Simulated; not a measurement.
# F_O (site 1) (0) in a 64-atom cell of VO2F (Cc), part 2 of 2

Aim: the structure, spin and electronic states of F_O (site 1) in VO2F (Cc) with charge 0. The model is a cell of 64 host atoms with 1 O taken out and 1 F put in.

Plane-wave PAW DFT, PBEsol; relaxation and single points of a defect supercell.

So far: Starting point; Geometry, PBEsol.

### 3. Levels and charges at this geometry

Level of this step: plane-wave PAW DFT, PBEsol; single point of a neutral defect supercell on the structure relaxed with PBEsol.

Defect states can disperse in a cell of this size, so the energy is taken again at a 2×2×2 shifted mesh, on the relaxed structure. This run also reports how far each state near the gap is spread, and the spin density at the nuclei.

The sampling is now a 2×2×2 shifted mesh.

The input, q0_M1.point/input.yaml:

```yaml
crystal:
  checkpoint: "../q0_M1.relax.run"
  host: checkpoint
basis:
  ecutwfc: 420
  xc_grid: 2
hamiltonian:
  xc: pbesol
kpoints:
  mp_grid: { grid: [2, 2, 2], shift: [0.5, 0.5, 0.5] }
magnetization:
  spin_polarized: true
  initial_magnetization: 1
  spin_locking: { lock_magnetization: hard }
scf:
  occupations: { method: fermi_dirac, width: 0.01 }
  max_iter: 80
output:
  forces: true
  eigenvalues: true
  charged_corrections:
    epsilon: [[5.36, 0.0, -1.05], [0.0, 4.78, 0.0], [-1.05, 0.0, 5.39]]
    static_epsilon: [[25.77, 0.0, -18.98], [0.0, 17.42, 0.0], [-18.98, 0.0, 27.15]]
    defect_position: [0.515568, 0.495136, 0.529416]
  eigenstates: { localisation: true }
  populations: true
  efg: {}
  band_densities: [{ bands: [v1, v1] }, { bands: [c1, c1] }]
  write_density: true
  write_potential: true
  volumetric_format: npy
checkpoint:
  read: "../q0_M1.relax.run"
  write: "../q0_M1.point.run"
  compress: false
  write_wavefunctions: false
  write_every: 100000
```

Run with:

```bash
$ dft run input.yaml --threads 4 --pin off --max-ram 7536MiB --backend cpu --events-out ev --progress --plain --runs-dir out
```

Numbers of over 12 decimals in the logs are rounded to 6 here.

Log:

```text
[...]
crystal.checkpoint: the structure is that of <dir>, a `relax` run, at its step 9: its result, under pbesol at a charge of 0 e; 64 atoms read, 0 with a starting moment; crystal.structure_sha256 for this input is
[...]
Crystal: 64 atoms, lattice volume = 803.695 Å³
Basis set: ecut = 420 eV, 15709 PW (Γ), exchange–correlation on 144×144×144 points (8 copies of the dense FFT grid, shifted against one another)
Bands: 321, of which v1, the nominal top of the filled ones, is band 257 counted from 1 (256 counted from 0)
Symmetry: 1 space group operations
[...]
k-points: 4 of 8 (time reversal used)
[...]
Stability of the state it starts from, as read at its close in the collinear treatment: not read negative (Ritz values of 1 − χ₀K, real part plus size of imaginary part, from 1.0 to 1.1, by its mixing steps under no symmetry); [...]
Starting moments: Σ|m| = 1 μB on 64 of 64 sites; this step starts from the density that it was given
[...]
iter 1 solved again at ethr=1.88e-5 eV; its pass at ethr=3.10e-3 eV (dr2=9.64e-2 eV) is discarded
[...]
SCF iter  16: F=-77190.730699 eV  HF=-77190.730699 eV  |F-HF|=2.13e-8  |Δ(HF+E_count)|=   1.29e-8  Δρ=8.98e-7 (↑8.98e-7 ↓8.08e-7)  dr2=3.07e-8  dr2_m=3.56e-10  M=1.000 μB ∫|m|=1.538 μB  ethr=6.55e-12  ⟨swp⟩=7.0  Hψ=12126  notcnv=0
SCF 1 converged in 16 iterations: F = -77190.730699 eV  dr2 = 3.07e-8
[...]
SCF converged after 16 iterations
[...]
Magnetization: 1.0000 μB (257.0000 up, 256.0000 down)
Absolute magnetization: 1.5385 μB (∫|ρ↑−ρ↓|, with the PAW one-centre terms)
[...]
Per-site moments (μB) at R_I (Å): [(0.0002667, 0.662873), (0.000204798, 0.663683), (-0.000465766, 0.662873), [... 61 left out ...]
Free energy (F): -77190.730699 eV
[...]
Internal energy: -77190.729795 eV  (E = F + TS)
E sigma→0 (E₀):  -77190.730247 eV
Entropy (-TS):   -0.000904 eV (-0.014 meV/atom)
Fermi energy:    5.287553 (↑ 5.306661, ↓ 4.500222) eV
[...]
--- Forces (eV/Å), atoms counted from 1 ---
  atom   1  V     -0.04985341     0.00244124     0.04604486
  atom   2  V     -0.05976880    -0.00790710     0.05234891
  [... 14 atoms left out ...]
  atom  17  V     -0.06617845    -0.12923418    -0.02160029
  [... 1 atom left out ...]
  atom  19  O     -0.01078368     0.00690144    -0.01521037
  [... 10 atoms left out ...]
  atom  30  F      0.03164413     0.00745052    -0.00413728
  [... 1 atom left out ...]
  atom  32  F     -0.01729020     0.05900490     0.05125702
  [... 3 atoms left out ...]
  atom  36  O      0.01255166     0.03545388     0.02333873
  [... 5 atoms left out ...]
  atom  42  V     -0.05540584     0.11438074    -0.01758457
  [... 1 atom left out ...]
  atom  44  O      0.02575425    -0.00067586     0.00548720
  atom  45  O     -0.00258887    -0.01889060    -0.03035330
  [... 2 atoms left out ...]
  atom  48  F      0.03567406    -0.07127828    -0.04198846
  [... 12 atoms left out ...]
  atom  61  O      0.06710992     0.00239465     0.01448344
  [... 3 atoms left out ...]
  max |Σ_I F_I| component: 1.03e-4 eV/Å
--- PAW observables at the nuclei: V_zz in 10²¹ V/m², potentials from the cell's mean, atoms counted from 1 ---
  [... 32 lines on atoms farther from the defect left out ...]
  atom  17  V  V_zz =    +5.964043   η = 0.9077   by run symmetry: allowed
            electrostatic potential = -2684.110395 V   contact ρ = 65851.566863 e/Å³   contact ρ_s (e/Å³): all electrons -0.177885, valence +0.080359
  [... 2 lines on atoms farther from the defect left out ...]
  atom  19  O  V_zz =    +2.816853   η = 0.6144   by run symmetry: allowed
[...]
atom  30  F  V_zz =   +14.223577   η = 0.0116   by run symmetry: allowed
[...]
atom  32  F  V_zz =   +11.939204   η = 0.0942   by run symmetry: allowed
[...]
atom  36  O  V_zz =    -5.021315   η = 0.1905   by run symmetry: allowed
[...]
atom  42  V  V_zz =    +5.673187   η = 0.8861   by run symmetry: allowed
[...]
atom  44  O  V_zz =    -5.032352   η = 0.2079   by run symmetry: allowed
[...]
atom  45  O  V_zz =    +2.665318   η = 0.5093   by run symmetry: allowed
[...]
atom  48  F  V_zz =   +11.870417   η = 0.0751   by run symmetry: allowed
[...]
atom  61  O  V_zz =    +1.858134   η = 0.8800   by run symmetry: allowed
[...]
--- Band table (eV; the first three rows and the last of 8) ---
[...]
[... further k-points left out ...]
--- Löwdin populations: 64 sites ---
  site symbol       q [e]    m [muB]
     0      V     11.5896     0.0005
     1      V     11.5898     0.0004
  [... 14 atoms left out ...]
    16      V     11.5655     0.1490
  [... 1 atom left out ...]
    18      O      6.3883    -0.0171
  [... 10 atoms left out ...]
    29      F      7.4125     0.0071
  [... 1 atom left out ...]
    31      F      7.4697     0.0007
  [... 3 atoms left out ...]
    35      O      6.4593    -0.0304
  [... 5 atoms left out ...]
    41      V     11.5649     0.2247
  [... 1 atom left out ...]
    43      O      6.4649    -0.0443
    44      O      6.3830    -0.0261
  [... 2 atoms left out ...]
    47      F      7.4717    -0.0004
  [... 12 atoms left out ...]
    60      O      6.4118    -0.0008
  [... 3 atoms left out ...]
  spilling = 0.003017 (of n_electrons = 513.000000)
--- Band densities, each state counted as filled ---
  window                                       electrons  max residual (eV)  cut levels
  bands: [v1, v1]                    1.000000 + 1.000000             6.9e-5           0
  bands: [c1, c1]                    1.000000 + 1.000000             3.1e-5           0
```

Elapsed: 4.8 min, on 4 threads of Arm Neoverse V1, shared host; peak memory 5.1 GiB; 18 min of CPU time.

In the SCF lines HF is the Harris–Foulkes energy and dr2 the Hartree energy of the density residual, in eV; the loop may stop once dr2 is under the threshold and the program's other checks hold. Hψ counts applications of the Hamiltonian.

Under PBEsol at a 2×2×2 shifted mesh the largest force component on this structure is 0.18 eV/Å, so it isn't at rest in these settings.

States next to the filling edge at the first k-point, on the run's own zero (eigenstates.tsv). The participation number counts the atoms that a state is spread over, of 64; bands count from 0.

```tsv
spin	band	energy (eV)	occupation	participation	largest share on	share
down	250	3.336	1.00	32.2	O46	0.06
down	251	3.374	1.00	29.3	O12	0.06
down	252	3.379	1.00	30.1	O54	0.06
down	253	3.409	1.00	27.3	O28	0.08
down	254	3.468	1.00	24.7	O46	0.09
down	255	3.543	1.00	29.3	O22	0.08
down	256	5.309	0.00	10.7	V33	0.14
down	257	5.511	0.00	14.5	V49	0.09
down	258	5.629	0.00	13.7	V1	0.10
down	259	5.888	0.00	10.5	V34	0.16
down	260	6.151	0.00	20.5	V57	0.10
up	251	3.379	1.00	29.5	O54	0.06
up	252	3.390	1.00	26.7	O36	0.10
up	253	3.418	1.00	25.0	O28	0.09
up	254	3.478	1.00	23.7	O46	0.10
up	255	3.557	1.00	25.7	O22	0.10
up	256	5.033	1.00	11.4	V25	0.15
up	257	5.511	0.00	14.5	V49	0.09
up	258	5.576	0.00	11.9	V33	0.14
up	259	5.628	0.00	13.7	V1	0.10
up	260	5.995	0.00	8.8	V17	0.22
up	261	6.114	0.00	21.3	V57	0.08
```

Under PBEsol at the first k-point of a 2×2×2 shifted mesh, the highest filled state is spin up, spread over 11 of 64 atoms, and the lowest empty one, 0.28 eV above it, is spin down, spread over 11 of 64 atoms.

Valence electrons by atom (Löwdin), nearest atoms first, with the excess over far atoms of the same element, which can also hold differences between inequivalent host sites (the log counts sites from 0):

```tsv
atom	distance from the centre (Å)	electrons	excess
F30	0.05	7.412	-0.045
V42	1.88	11.565	-0.028
V17	1.91	11.565	-0.027
F48	2.53	7.472	0.014
O36	2.56	6.459	0.024
O45	2.61	6.383	-0.052
F32	2.63	7.470	0.012
O19	2.64	6.388	-0.047
```

The largest moments in the atoms' spheres: V25 0.19, V34 0.16, V42 0.14, V17 0.10, V41 0.05, V18 0.05 μB.

Isotropic hyperfine couplings from the contact spin densities (Fermi contact term with core polarisation, no dipolar part), the largest:

```tsv
atom	isotope	distance from the centre (Å)	contact spin density (e/Å³)	A (MHz)
V25	51V	4.20	-0.322	-56.2
V34	51V	4.01	-0.278	-48.5
V42	51V	1.88	-0.267	-46.6
V17	51V	1.91	-0.178	-31.0
V41	51V	5.52	-0.0868	-15.1
V33	51V	4.00	-0.0855	-14.9
V18	51V	5.58	-0.0840	-14.6
V26	51V	4.25	-0.0790	-13.8
O22	17O	5.13	-0.0884	7.9
O44	17O	2.64	-0.0784	7.0
```

Spin density in the bc plane at fractional x = 0.516, through the centre, with atoms of O and F within 0.45 Å of it.

Ten even steps from '0' (-0.066 e/Å³) to '9' (0.044 e/Å³), each cell a mean:
```
55555555556554466665555555555
55555555555556677665555555555
55555555555566666655555555555
55555555555555445555555555555
55555555555553024555555555555
55555555555554235555555555555
55555555556665556555555555555
55555555556667766555555555555
55555555556688666555555555555
55555555456666666555555555555
55555554456665666555555555555
55555554555656765555555555555
55555555555566666665555555555
55555555555566666665555555555
55555555555556666655555555555
55555555555555545555555555555
55555555555554235555555555555
55555555555554345555555555555
55555555556665566655555555555
55555555556667766555555555555
55555555556699865555555555555
55555554456787534555555555555
55555553356665224565555555555
55555554556652035665555555555
```
Columns run along b (10.5 Å), rows up along c (10.4 Å). Atoms in or near the plane, at fractional coordinates: O at (0.99, 0.03), O at (0.99, 0.52), O at (0.50, 0.03), F at (0.50, 0.53), O at (0.52, 0.28), O at (0.25, 0.06), O at (0.51, 0.78), O at (0.24, 0.56), O at (0.02, 0.28), O at (0.75, 0.06), O at (0.02, 0.78), O at (0.74, 0.56).

Valence density in the bc plane at fractional x = 0.516, through the centre, with atoms of O and F within 0.45 Å of it. It is the smooth field of the valence electrons, not physical close to the nuclei.

Ten steps, logarithmic in the rise over the least value, from '0' (0.00 × 1e0 e/Å³) to '9' (9.50 × 1e0 e/Å³), each cell a mean:
```
64222454311246643223443212467
32222221000123322212211001233
34321100000012344311000000112
66531000000013676410000000024
88631000000136887310000000147
87410000000257885200000000258
64200000001246642000000001356
32100000122344321100001122344
33210013443333333210123433343
66421246764334676311357654445
87422368863247997312578743368
86322477632258985223677532479
63222344211246642223443212467
32221211000123222222211001333
34321000000011244321000000112
66531000000013676420000000024
88631000000136887410000000147
87410000000147885200000001258
54100000001246642100000001356
32100000112234321100001112344
33210013443343333210123433343
66421246764444676311357654445
87522478864347886322578753358
86422577642358875223677532479
```
Columns run along b (10.5 Å), rows up along c (10.4 Å). Atoms in or near the plane, at fractional coordinates: O at (0.99, 0.03), O at (0.99, 0.52), O at (0.50, 0.03), F at (0.50, 0.53), O at (0.52, 0.28), O at (0.25, 0.06), O at (0.51, 0.78), O at (0.24, 0.56), O at (0.02, 0.28), O at (0.75, 0.06), O at (0.02, 0.78), O at (0.74, 0.56).

Electrostatic potential energy in the bc plane at fractional x = 0.516, through the centre, with atoms of O and F within 0.45 Å of it. With pseudopotentials it is smooth inside the atoms' cores, unlike the true potential.

Ten even steps from '_' (-39 eV) to '@' (12 eV), each cell a mean:
```
++%%%%%%%%%%##%%@@@@@@@@%%==++##%%%%%%%%%%##@@@@@@@@%%++--
%%%%%%%%@@@@@@@@@@@@@@@@@@@@%%%%%%%%@@@@@@@@@@@@@@@@@@@@%%
%%%%%%@@@@@@@@@@@@@@@@@@@@@@%%%%%%%%@@@@@@@@@@@@@@@@@@@@@@
++--**@@@@@@@@@@@@@@@@@@@@%%++--==%%@@@@@@@@@@@@@@@@@@@@%%
____++@@@@@@@@@@@@@@@@@@@@==____--@@@@@@@@@@@@@@@@@@@@%%--
__--%%@@@@@@@@@@@@@@@@@@##..__::##@@@@@@@@@@@@@@@@@@@@**..
++%%@@@@@@@@@@@@@@@@@@@@##==++##@@@@@@@@@@@@@@@@@@@@@@##==
%%@@@@@@@@@@@@@@@@@@@@%%####%%%%@@@@@@@@@@@@@@@@@@%%%%####
%%@@@@@@@@@@@@@@%%%%%%******%%%%@@@@@@@@@@@@@@%%%%##**++**
++++%%@@@@@@%%==--++########++--++@@@@@@@@**----##**++****
__::##@@@@%%==__..++%%%%%%--____==@@@@@@**..__--######++..
__==%%%%%%##--::++%%@@@@##..__..##%%%%%%++::--##%%%%##::__
++%%%%%%%%%%%%%%@@@@@@@@%%==++##%%%%%%%%%%%%@@@@@@@@%%==--
%%%%%%%%@@@@@@@@@@@@@@@@@@@@@@%%%%%%%%@@@@@@@@@@@@@@@@@@%%
%%%%%%@@@@@@@@@@@@@@@@@@@@@@@@%%%%%%@@@@@@@@@@@@@@@@@@@@@@
++==**@@@@@@@@@@@@@@@@@@@@@@**--==%%@@@@@@@@@@@@@@@@@@@@%%
____**@@@@@@@@@@@@@@@@@@@@++____::%%@@@@@@@@@@@@@@@@@@%%--
__--%%@@@@@@@@@@@@@@@@@@%%::__..**@@@@@@@@@@@@@@@@@@@@**..
++%%@@@@@@@@@@@@@@@@@@@@%%++++##@@@@@@@@@@@@@@@@@@@@@@##==
%%@@@@@@@@@@@@@@@@@@@@%%######%%@@@@@@@@@@@@@@@@@@%%%%####
%%@@@@@@@@@@@@@@%%%%%%**++**##%%@@@@@@@@@@@@@@%%%%##**++**
==++%%@@@@@@%%==--++##******++--++@@@@@@@@##----##**++****
__::##@@@@%%--__..++%%####--____==@@@@@@**..__::######**..
__==%%%%%%##::..==%%@@%%**..__::##%%%%%%++..::##%%%%%%--__
```
Columns run along b (10.5 Å; values clipped at the 3rd and 97th percentile), rows up along c (10.4 Å). Atoms in or near the plane, at fractional coordinates: O at (0.99, 0.03), O at (0.99, 0.52), O at (0.50, 0.03), F at (0.50, 0.53), O at (0.52, 0.28), O at (0.25, 0.06), O at (0.51, 0.78), O at (0.24, 0.56), O at (0.02, 0.28), O at (0.75, 0.06), O at (0.02, 0.78), O at (0.74, 0.56).

From the caveats of place-levels on the PBEsol run of this state at a 2×2×2 shifted mesh, each cut to its opening words:

- charge 0 (1 μB): its sublattices stand up to 0.0907 Å off the host's, which by the two runs' forces adds about -0.04 eV to its energy against the host's, and moves the band [...]
- charge 0 (1 μB): its displacements don't fall off away from the defect: farther atoms stand 0.098 Å off the host's places

### 4. Results

* charge: 0
* total moment: 1.00 μB, locked in the input
* energy gained in the first finished relaxation of this state as set up: 2.10 eV, from the randomly displaced start
* largest displacement from the ideal sites: 0.22 Å
* neighbours of F30: V 1.89, V 1.90, F 2.57, F 2.58, O 2.59, O 2.61, O 2.63, O 2.63, O 2.67 Å
* move of F30 off its site: 0.05 Å
* highest filled state at the first k-point: spin up, spread over 11 of 64 atoms
* lowest empty state at the first k-point: 0.28 eV above it, spin down, spread over 11 of 64 atoms

In words: At charge 0 the cell relaxes by 2.10 eV from its start (a figure that depends in part on that start) in its first finished relaxation; after the last one (PBEsol) atoms stand up to 0.22 Å from the ideal sites; at the first k-point the highest filled state is spread over 11 of 64 atoms and the lowest empty one lies 0.28 eV above it. place-levels (PBEsol) holds charge 0 at 1 μB, and puts (+1/0) at 1.23 eV above the valence top, with a gap of 1.58 eV. The energy fell by 2.095 eV from the randomly displaced start; against the sites as typed, V42 ends farthest off, by 0.22 Å, once the mean shift is taken out. Limits: PBEsol makes the gap too small and tends to spread out bound carriers; force components of up to 0.18 eV/Å remain in a run at the final settings.

[Logs are printed without paths, hosts, clocks, repeated set-up lines and the standing remarks that a program may print on its own settings, such as how far it seeks lower states.]

[Hosts, paths, dates, database ids (printed as entryN), source tags and the programs' standing remarks are cut or masked in the printed files.]

[A defect's name tells the site on which it was built; relaxed atoms can leave that site.]

[For some hosts the program warned that the k-mesh of the response run may be too coarse for force constants and the static dielectric constant; such warnings are not shown here.]
